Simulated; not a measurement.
**SnO2 (P4_2/mnm): V_O, q = +2**

One charge state (+2) of a vacancy in SnO2 (P4_2/mnm), run in a cell of 24 host atoms with 1 O taken out.

Program: an electronic-structure code. Level of theory: plane-wave PAW DFT, r2SCAN; relaxation and single points of a defect supercell at fixed charge in a uniform background. Results are calculated unless marked as measured.

## 1. The starting structure

The cell holds 23 atoms: 8 Sn and 15 O. Its edges and angles: a = 6.728 Å, b = 6.728 Å, c = 6.401 Å, α = 90.0°, β = 90.0°, γ = 90.0°. It derives from SnO2 (space group P4_2/mnm). Nearest the centre at fractional (0.194, 0.500, 0.500): Sn16 at 2.06 Å, Sn1 at 2.07 Å, Sn13 at 2.07 Å, O22 at 2.61 Å, O7 at 2.92 Å, O19 at 2.92 Å, O17 at 2.92 Å, O5 at 2.92 Å. The cell carries charge +2.

Coordinates:

```xyz
23
Lattice="4.7578 4.7578 0.0000 -4.7578 4.7578 0.0000 0.0000 0.0000 6.4014" Properties=species:S:1:pos:R:3 pbc="T T T"
Sn   -2.3789    2.3789    1.6003
Sn    2.3789    2.3789    1.6003
Sn    0.0000    0.0000    0.0000
Sn    0.0000    4.7578    0.0000
O    -3.8345    3.8345    1.6003
O     0.9233    3.8345    1.6003
O    -0.9233    0.9233    1.6003
O    -0.9233    5.6810    1.6003
O     1.4556    1.4556    0.0000
O     1.4556    6.2134    0.0000
O    -1.4556    3.3022    0.0000
O     3.3022    3.3022    0.0000
Sn   -2.3789    2.3789    4.8010
Sn    2.3789    2.3789    4.8010
Sn    0.0000    0.0000    3.2007
Sn    0.0000    4.7578    3.2007
O    -3.8345    3.8345    4.8010
O     0.9233    3.8345    4.8010
O    -0.9233    0.9233    4.8010
O    -0.9233    5.6810    4.8010
O     1.4556    1.4556    3.2007
O     1.4556    6.2134    3.2007
O     3.3022    3.3022    3.2007
```

Known beforehand: the electronic dielectric constant, (4.60, 4.60, 4.91), and the static one, (13.48, 13.48, 10.42), from a response run on this crystal (DFPT, PBEsol) at that run's own cell.

The cell's shortest repeat is 6.4 Å.

## 2. Relaxing the atoms, r2SCAN

Each atom starts 0.05 Å or so off its site in a random direction: a symmetric start keeps its symmetry, and would miss off-centre moves and Jahn–Teller distortions. Forces are taken at one point at (¼, ¼, ¼). The cell holds 2 electrons fewer than the neutral one, with a uniform background that keeps it neutral on the whole.

Contents of qp2.relax/input.yaml:

```yaml
crystal:
  lattice:
    - [4.75775154, 4.75775154, 0.0]
    - [-4.75775154, 4.75775154, 0.0]
    - [0.0, 0.0, 3.20068146]
  atoms:
    - { symbol: Sn, position: [0.0, 0.5, 0.5] }
    - { symbol: Sn, position: [0.5, 0.0, 0.5] }
    - { symbol: Sn, position: [0.0, 0.0, 0.0] }
    - { symbol: Sn, position: [0.5, 0.5, 0.0] }
    - { symbol: O, position: [0.0, 0.80594277, 0.5] }
    - { symbol: O, position: [0.5, 0.30594277, 0.5] }
    - { symbol: O, position: [0.0, 0.19405723, 0.5] }
    - { symbol: O, position: [0.5, 0.69405723, 0.5] }
    - { symbol: O, position: [0.30594277, 0.0, 0.0] }
    - { symbol: O, position: [0.80594277, 0.5, 0.0] }
    - { symbol: O, position: [0.19405723, 0.5, 0.0] }
    - { symbol: O, position: [0.69405723, 0.0, 0.0] }
  supercell: [1, 1, 2]
  defects: [{ vacancy: 22 }]
total_charge: 2
basis:
  ecutwfc: 500
  xc_grid: 2
hamiltonian:
  xc: r2scan
  pseudopotentials: { kind: paw, paw: { folder: soft_1 } }
kpoints:
  mp_grid: { grid: [1, 1, 1], shift: [0.25, 0.25, 0.25] }
scf:
  occupations: { method: fixed }
  max_iter: 80
output:
  forces: true
  charged_corrections: { epsilon: [4.6, 4.6, 4.91], static_epsilon: [13.48, 13.48, 10.42] }
relax:
  f_tol: 0.02
  max_steps: 80
  random_displacement: { amplitude: 0.05, seed: 5369 }
checkpoint:
  write: "../qp2.relax.run"
  compress: false
  write_wavefunctions: true
  write_every: 100000
```

Started as:

```bash
$ dft run input.yaml --threads 4 --pin off --max-ram 7536MiB --backend cpu --events-out ev --progress --plain --runs-dir out
```

Numbers of over 12 decimals in the logs are rounded to 6 here.

The program printed:

```text
[... repeated set-up lines and file paths are left out, and long positions are rounded to six places ...]
Engine: dft, aarch64-unknown-linux-gnu
Pseudopotentials: kind: paw
Pseudopotential: Sn, paw, valence charge 14, recommended cutoff 500 eV (meta_gga), soft_1/Sn.paw
Pseudopotential: O, paw, valence charge 6, recommended cutoff 500 eV (meta_gga), soft_1/O.paw
Functional definition: r2SCAN
  parameter k0 = 0.174
  parameter k1 = 0.065
  parameter a1 = 4.9479
  exchange = r2scan_x(k0 = k0, k1 = k1, a1 = a1)
  correlation = r2scan_c
Crystal: 23 atoms, lattice volume = 289.805 Å³
Basis set: ecut = 500 eV, 7367 PW (Γ), exchange–correlation on 100×100×96 points (8 copies of the dense FFT grid, shifted against one another)
Bands: 123, of which v1, the nominal top of the filled ones, is band 100 counted from 1 (99 counted from 0)
Symmetry: 1 space group operations
k-points: 1
Non-local potential: Sn, projectors of the file, l = 0: 2, l = 1: 2, l = 2: 2, l = 3: 1
Non-local potential: O, projectors of the file, l = 0: 2, l = 1: 2, l = 2: 1
PAW form: soft (Blöchl's): semilocal exchange-correlation on the pseudo side does not see the compensation charge
PAW frozen core: Sn, regenerated for the run's functional (the file was generated under x = pbe(κ = 0.804, μ = 0.219515), c = pbe(β = 0.066725))
PAW frozen core: O, regenerated for the run's functional (the file was generated under x = pbe(κ = 0.804, μ = 0.219515), c = pbe(β = 0.066725))
PAW one-centre angular grid: Sn, 590 points (default); XC on 160 Gauss nodes
PAW one-centre angular grid: O, 302 points (default); XC on 160 Gauss nodes
Initial density: superposition of atomic densities (chi_scale 0.1, normalization cell, long waves kept (reshape's long-wave potential 0.21 eV rms))
Initial wavefunctions: pseudopotential atomic-orbital guess
Functional: x = r2scan, c = r2scan; τ floored in thin density (d = 2e-4 eV/Å³)
SCF iter   1: F=—  HF=-56863.142505 eV  |F-HF|=—  |Δ(HF+E_count)|=         —  Δρ=9.61e-2  dr2=2.34e1  dr2_τ=1.97e0  ethr=3.10e-3  ⟨swp⟩=4.0  Hψ=401  notcnv=0  defer=21
preconditioner: auto → Resta (q_TF=auto, 2.565 Å⁻¹)  ε∞=3.2  [insulator: Δε(μ)=2.013 eV  Ē_g=20.919 eV  n_scr=80 (ndim 8)  ℏωp=30.8 eV  f_vac=0.000  ε∞_Penn≈3.2]
SCF iter   2: F=—  HF=-56858.355497 eV  |F-HF|=—  |Δ(HF+E_count)|=    4.79e0  Δρ=4.44e-2  dr2=3.43e0  dr2_τ=3.55e-1  ethr=3.10e-3  ⟨swp⟩=3.0  Hψ=240  notcnv=0  defer=21
SCF iter   3: F=—  HF=-56858.516032 eV  |F-HF|=—  |Δ(HF+E_count)|=   1.61e-1  Δρ=1.60e-2  dr2=7.22e-1  dr2_τ=4.89e-2  ethr=1.71e-3  ⟨swp⟩=4.0  Hψ=208  notcnv=0  defer=20
SCF iter   4: F=—  HF=-56858.485441 eV  |F-HF|=—  |Δ(HF+E_count)|=   3.06e-2  Δρ=5.32e-3  dr2=6.96e-2  dr2_τ=8.05e-3  ethr=3.61e-4  ⟨swp⟩=3.0  Hψ=154  notcnv=0  defer=21
SCF iter   5: F=—  HF=-56858.489676 eV  |F-HF|=—  |Δ(HF+E_count)|=   4.23e-3  Δρ=2.85e-3  dr2=1.98e-2  dr2_τ=2.48e-3  ethr=3.48e-5  ⟨swp⟩=2.0  Hψ=165  notcnv=0  defer=21
SCF iter   6: F=—  HF=-56858.488562 eV  |F-HF|=—  |Δ(HF+E_count)|=   1.11e-3  Δρ=7.52e-4  dr2=1.28e-3  dr2_τ=7.16e-5  ethr=9.88e-6  ⟨swp⟩=2.0  Hψ=151  notcnv=0  defer=21
SCF iter   7: F=—  HF=-56858.488871 eV  |F-HF|=—  |Δ(HF+E_count)|=   3.09e-4  Δρ=5.10e-4  dr2=6.52e-4  dr2_τ=6.73e-5  ethr=6.38e-7  ⟨swp⟩=2.0  Hψ=166  notcnv=0  defer=21
SCF iter   8: F=—  HF=-56858.488768 eV  |F-HF|=—  |Δ(HF+E_count)|=   1.03e-4  Δρ=9.39e-5  dr2=1.86e-5  dr2_τ=2.19e-6  ethr=3.26e-7  ⟨swp⟩=2.0  Hψ=148  notcnv=0  defer=21
SCF iter   9: F=-56858.488777 eV  HF=-56858.488778 eV  |F-HF|=1.56e-6  |Δ(HF+E_count)|=   9.95e-6  Δρ=4.22e-5  dr2=4.93e-6  dr2_τ=4.39e-7  ethr=5.00e-9  ⟨swp⟩=5.0  Hψ=411  notcnv=0
SCF 1 converged in 9 iterations: F = -56858.488777 eV  dr2 = 4.93e-6
  greatest PAW one-centre occupation: 0.995 electrons in one spin orbital (limit 2), on the Sn atom at site 14 (counted from 0), in its partial waves of l = 2
relax step   1: F+E_penalty+E_count = -56858.48877661 eV  Δ(F+E_penalty+E_count) = +0.000e0 eV  max|allowed force component| = 3.514e0 eV/Å  Δτ_max = 0.0000 Å  (9 SCF iters, dr2 threshold 1.00e-5 eV, accepted)
[... the SCF cycles and remarks between the steps are left out from here to the last step ...]
relax step   2: F+E_penalty+E_count = -56860.35175604 eV  Δ(F+E_penalty+E_count) = -1.863e0 eV  max|allowed force component| = 1.181e0 eV/Å  Δτ_max = 0.1949 Å  (7 SCF iters, dr2 threshold 1.00e-4 eV, accepted)
relax step   3: F+E_penalty+E_count = -56860.63797752 eV  Δ(F+E_penalty+E_count) = -2.862e-1 eV  max|allowed force component| = 1.513e-1 eV/Å  Δτ_max = 0.0992 Å  (7 SCF iters, dr2 threshold 8.72e-5 eV, accepted)
relax step   4: F+E_penalty+E_count = -56860.63815879 eV  Δ(F+E_penalty+E_count) = -1.813e-4 eV  max|allowed force component| = 1.435e-1 eV/Å  Δτ_max = 0.0616 Å  (7 SCF iters, dr2 threshold 1.43e-6 eV, accepted)
relax step   5: F+E_penalty+E_count = -56860.63740998 eV  Δ(F+E_penalty+E_count) = +7.488e-4 eV  max|allowed force component| = 2.265e-1 eV/Å  Δτ_max = 0.0544 Å  (7 SCF iters, dr2 threshold 1.29e-6 eV, rejected (line search))
relax step   6: F+E_penalty+E_count = -56860.64313945 eV  Δ(F+E_penalty+E_count) = -4.981e-3 eV  max|allowed force component| = 5.372e-2 eV/Å  Δτ_max = 0.0272 Å  (8 SCF iters, accepted)
relax step   7: F+E_penalty+E_count = -56860.64340037 eV  Δ(F+E_penalty+E_count) = -2.609e-4 eV  max|allowed force component| = 3.233e-2 eV/Å  Δτ_max = 0.0203 Å  (7 SCF iters, dr2 threshold 4.04e-7 eV, accepted)
relax step   8: F+E_penalty+E_count = -56860.64375221 eV  Δ(F+E_penalty+E_count) = -3.518e-4 eV  max|allowed force component| = 2.128e-2 eV/Å  Δτ_max = 0.0117 Å  (7 SCF iters, accepted)
SCF iter   1: F=—  HF=-56860.644044 eV  |F-HF|=—  |Δ(HF+E_count)|=         —  Δρ=3.76e-4  dr2=1.57e-4  dr2_τ=2.83e-3  ethr=7.92e-7  ⟨swp⟩=4.0  Hψ=278  notcnv=0  defer=21
SCF iter   2: F=—  HF=-56860.644211 eV  |F-HF|=—  |Δ(HF+E_count)|=   1.66e-4  Δρ=1.93e-4  dr2=5.33e-5  dr2_τ=3.27e-6  ethr=7.86e-8  ⟨swp⟩=2.0  Hψ=235  notcnv=0  defer=21
SCF iter   3: F=—  HF=-56860.643814 eV  |F-HF|=—  |Δ(HF+E_count)|=   3.97e-4  Δρ=5.68e-5  dr2=5.72e-6  dr2_τ=1.13e-6  ethr=2.67e-8  ⟨swp⟩=2.0  Hψ=159  notcnv=0  defer=14
SCF iter   4: F=—  HF=-56860.643816 eV  |F-HF|=—  |Δ(HF+E_count)|=   1.89e-6  Δρ=2.76e-5  dr2=1.35e-6  dr2_τ=1.91e-7  ethr=2.86e-9  ⟨swp⟩=2.0  Hψ=166  notcnv=0  defer=14
SCF iter   5: F=—  HF=-56860.643816 eV  |F-HF|=—  |Δ(HF+E_count)|=   2.02e-7  Δρ=1.07e-5  dr2=2.05e-7  dr2_τ=2.08e-8  ethr=6.76e-10  ⟨swp⟩=2.0  Hψ=166  notcnv=0  defer=14
SCF iter   6: F=-56860.643816 eV  HF=-56860.643816 eV  |F-HF|=3.71e-10  |Δ(HF+E_count)|=   1.09e-7  Δρ=3.50e-6  dr2=2.59e-8  dr2_τ=2.07e-9  ethr=5.00e-11  ⟨swp⟩=5.0  Hψ=388  notcnv=0
SCF 9 converged in 6 iterations: F = -56860.643816 eV  dr2 = 2.59e-8
relax step   9: F+E_penalty+E_count = -56860.64381593 eV  Δ(F+E_penalty+E_count) = -6.373e-5 eV  max|allowed force component| = 6.507e-3 eV/Å  Δτ_max = 0.0043 Å  (6 SCF iters, accepted)
NSCF: frozen V_eff on 1 k-points
the band table was solved once a step of the walk had ended and its energy, with any forces and stress, was formed, with the checks that follow a solve (634 applications of the Hamiltonian). They found nothing against the state; [...]
iter 1 solved again at ethr=1.30e-11 eV; its pass at ethr=3.10e-3 eV (dr2=2.60e-8 eV) is discarded
SCF iter   1: F=—  HF=-56860.643816 eV  |F-HF|=—  |Δ(HF+E_count)|=         —  Δρ=3.51e-6  dr2=2.59e-8  dr2_τ=2.07e-9  ethr=1.30e-11  ⟨swp⟩=1.0  Hψ=344  notcnv=0
SCF iter   2: F=-56860.643816 eV  HF=-56860.643816 eV  |F-HF|=3.95e-9  |Δ(HF+E_count)|=   3.67e-9  Δρ=1.69e-6  dr2=6.48e-9  dr2_τ=6.72e-10  ethr=1.30e-11  ⟨swp⟩=4.0  Hψ=320  notcnv=0
SCF 10 converged in 2 iterations: F = -56860.643816 eV  dr2 = 6.48e-9
NSCF: frozen V_eff on 1 k-points
the band table was solved once a step of the walk had ended and its energy, with any forces and stress, was formed, with the checks that follow a solve (472 applications of the Hamiltonian). They found nothing against the state; [...]
SCF converged after 2 iterations
Free energy (F): -56860.643816 eV
Harris-Foulkes:  -56860.643816 eV  (|F-HF|=3.95e-9)
Internal energy: -56860.643816 eV  (E = F + TS)
E sigma→0 (E₀):  -56860.643816 eV
Fermi energy:    8.412621 eV
--- Per-component energies (eV) ---
  E_band       = -718.185708
  E_kinetic    = 3882.506574
  E_local      = -13061.655421  (includes V_loc(G=0)·N_el)
  E_nonlocal   = 1933.724349
  E_hartree    = 5980.955852
  E_xc         = -1959.872810
  E_vxc        = -2172.162431  (∫ρ·V_xc dr)
  E_paw        = -37670.658582  (= ΣΔE_a)
  E_vpaw       = -3399.077515  (= ΣTr[D̂ρ^β])
  E_aug_tail   = 0.004798  (compensation charges beyond the density's cutoff)
  E_vtau       = 136.562317  (kinetic-family band-sum trace: ∫τ·v_τ [+ j·A + Jᵃ·Aᵃ] dr)
  E_ewald      = -15971.052028
  E_core_change = 5.403453  (= ΣΔE_core)
  E_smearing   = -0.000000  (= −TS)
  E_closure    = 0.000000  (closes the sum)
  E_deformation_potential = 34.635648  (in the stress; not in F)
  Σ components = -56860.643816   (vs F -56860.643816, Δ=0.00e0)
--- Forces (eV/Å), atoms counted from 1 ---
  atom   1  Sn    -0.00069792    -0.00217588     0.00033212
  atom   2  Sn    -0.00175921     0.00271360    -0.00065175
  atom   3  Sn    -0.00148950     0.00253046     0.00176101
  atom   4  Sn     0.00090872    -0.00141177     0.00646656
  atom   5  O      0.00026749    -0.00232488     0.00339275
  atom   6  O      0.00050965    -0.00164982    -0.00124320
  atom   7  O      0.00118076     0.00054166    -0.00313342
  atom   8  O     -0.00101180     0.00282963     0.00151012
  atom   9  O      0.00003210     0.00012019    -0.00024743
  atom  10  O     -0.00032730     0.00114791    -0.00039796
  atom  11  O      0.00072706     0.00016222    -0.00137595
  atom  12  O      0.00064251    -0.00093693    -0.00044925
  atom  13  Sn     0.00244537     0.00013708     0.00014960
  atom  14  Sn    -0.00169863     0.00083100    -0.00033319
  atom  15  Sn    -0.00124410     0.00240695    -0.00142517
  atom  16  Sn     0.00210204    -0.00290197    -0.00512277
  atom  17  O     -0.00080049    -0.00143239    -0.00352549
  atom  18  O     -0.00261752     0.00179671     0.00018098
  atom  19  O      0.00106015    -0.00088525     0.00347409
  atom  20  O      0.00157811     0.00064437     0.00020539
  atom  21  O      0.00015983    -0.00104778    -0.00130946
  atom  22  O     -0.00287598     0.00306315     0.00073842
  atom  23  O      0.00320009    -0.00308408     0.00013843
  max |Σ_I F_I| component: 1.07e-3 eV/Å
--- Charged-cell corrections in eV (Makov–Payne, q = +2.000 e, ε = [13.480, 13.480, 10.420]) ---
  F (periodic)     = -56860.643816  (uncorrected; the corrections below are reported, never added to it)
  E_corr1          = +0.995969  (monopole, q²α_M/2ε̄L, of the cell on which ε is isotropic)
  F Makov-Payne    = -56859.647846  (F + E_corr1; no measured alignment; for a localised charge, not one spread in a band: unchecked)
  no potential alignment in this run, which stands beside a crystal: run the host's input off dft write-host-input, and read the two finished runs by dft place-levels (neither reads a slab, a wire or a sheet, whose cell leaves a vacuum)
--- Band table (eV) ---
  k-point 0: bands = ["-13.6269", "-13.2719", "-12.9156", "-12.8353", [... 115 left out ...] "19.6474", "19.7742", "19.9777", "20.1824"]
--- Relaxed structure (9 steps of the walk, 8 accepted, 0 SCFs on fresh bases) ---
  F+E_penalty+E_count = -56860.64381593 eV   max|allowed force component| = 6.507e-3 eV/Å
  atoms:
    - { symbol: Sn, position: [-0.016697, 0.500244, 0.230549] }
    - { symbol: Sn, position: [0.501074, -0.000335, 0.250636] }
    - { symbol: Sn, position: [0.006418, 0.000278, -0.001141] }
    - { symbol: Sn, position: [0.483577, 0.499664, -0.001155] }
    - { symbol: O, position: [0.012285, 0.799732, 0.251297] }
    - { symbol: O, position: [0.493879, 0.310580, 0.256533] }
    - { symbol: O, position: [0.005958, 0.200532, 0.251896] }
    - { symbol: O, position: [0.485145, 0.689054, 0.256278] }
    - { symbol: O, position: [0.310617, 0.003326, -0.001233] }
    - { symbol: O, position: [0.786758, 0.504259, -0.000750] }
    - { symbol: O, position: [0.184024, 0.496473, -0.002090] }
    - { symbol: O, position: [0.699175, -0.002835, -0.000395] }
    - { symbol: Sn, position: [-0.018188, 0.500596, 0.766684] }
    - { symbol: Sn, position: [0.502030, 0.000164, 0.747543] }
    - { symbol: Sn, position: [0.003726, -0.000291, 0.499120] }
    - { symbol: Sn, position: [0.532942, 0.500566, 0.499119] }
    - { symbol: O, position: [0.011474, 0.800108, 0.746514] }
    - { symbol: O, position: [0.495185, 0.310359, 0.742250] }
    - { symbol: O, position: [0.005073, 0.200509, 0.746367] }
    - { symbol: O, position: [0.489655, 0.689594, 0.741764] }
    - { symbol: O, position: [0.307499, 0.003915, 0.499409] }
    - { symbol: O, position: [0.834491, 0.502872, 0.498252] }
    - { symbol: O, position: [0.698478, -0.003983, 0.498517] }
```

Run time: 30 s. Hardware: 4 threads of Arm Neoverse V1, shared host; peak memory 0.59 GiB.

Step by step:

```tsv
step	energy less that of the first step (eV)	largest force component (eV/Å)
1	0.0000	3.5136
2	-1.8630	1.1812
3	-2.1492	0.1513
4	-2.1494	0.1435
5	-2.1486	0.2265
6	-2.1544	0.0537
7	-2.1546	0.0323
8	-2.1550	0.0213
9	-2.1550	0.0065
```

Relaxation step 5 was tried and not accepted.

The atoms that moved most (Å, from the sites as typed, ahead of the random displacement, the mean shift of all atoms taken out):

```tsv
atom	dx	dy	dz	length
Sn16	0.153	0.157	0.001	0.219
O22	0.121	0.147	-0.004	0.190
Sn13	-0.090	-0.087	0.113	0.169
Sn1	-0.081	-0.081	-0.118	0.165
O10	-0.112	-0.074	0.002	0.134
O8	-0.048	-0.097	0.047	0.118
Sn4	-0.077	-0.083	-0.001	0.113
O5	0.087	0.026	0.015	0.092
```

Final coordinates:

```xyz
23
Lattice="4.7578 4.7578 0.0000 -4.7578 4.7578 0.0000 0.0000 0.0000 6.4014" Properties=species:S:1:pos:R:3 pbc="T T T"
Sn   -2.4595    2.3006    1.4758
Sn    2.3856    2.3824    1.6044
Sn    0.0292    0.0319   -0.0073
Sn   -0.0765    4.6780   -0.0074
O    -3.7465    3.8634    1.6086
O     0.8721    3.8274    1.6422
O    -0.9257    0.9824    1.6125
O    -0.9702    5.5865    1.6405
O     1.4620    1.4937   -0.0079
O     1.3441    6.1423   -0.0048
O    -1.4866    3.2376   -0.0134
O     3.3400    3.3130   -0.0025
Sn   -2.4682    2.2952    4.9078
Sn    2.3878    2.3893    4.7853
Sn    0.0191    0.0163    3.1950
Sn    0.1540    4.9172    3.1950
O    -3.7521    3.8613    4.7787
O     0.8794    3.8326    4.7514
O    -0.9298    0.9781    4.7778
O    -0.9513    5.6106    4.7483
O     1.4444    1.4816    3.1969
O     1.5778    6.3628    3.1895
O     3.3421    3.3042    3.1912
```

The largest force component ends at 0.0065 eV/Å, within the tolerance of 0.02 eV/Å. The energy fell by 2.16 eV, counted from the randomly displaced start.

Neighbours of the ideal centre at the end:

```tsv
atom	distance (Å)
Sn13	2.226
Sn1	2.233
Sn16	2.280
O22	2.419
O8	2.809
O20	2.825
O17	2.842
O5	2.846
O6	2.850
O18	2.853
O19	2.857
O7	2.861
```

[end of part 1 of 2]

[Logs are printed without paths, hosts, clocks, repeated set-up lines and the standing remarks that a program may print on its own settings, such as how far it seeks lower states.]

[Hosts, paths, dates, database ids (printed as entryN), source tags and the programs' standing remarks are cut or masked in the printed files.]

[A defect's name tells the site on which it was built; relaxed atoms can leave that site.]

[For some hosts the program warned that the k-mesh of the response run may be too coarse for force constants and the static dielectric constant; such warnings are not shown here.]
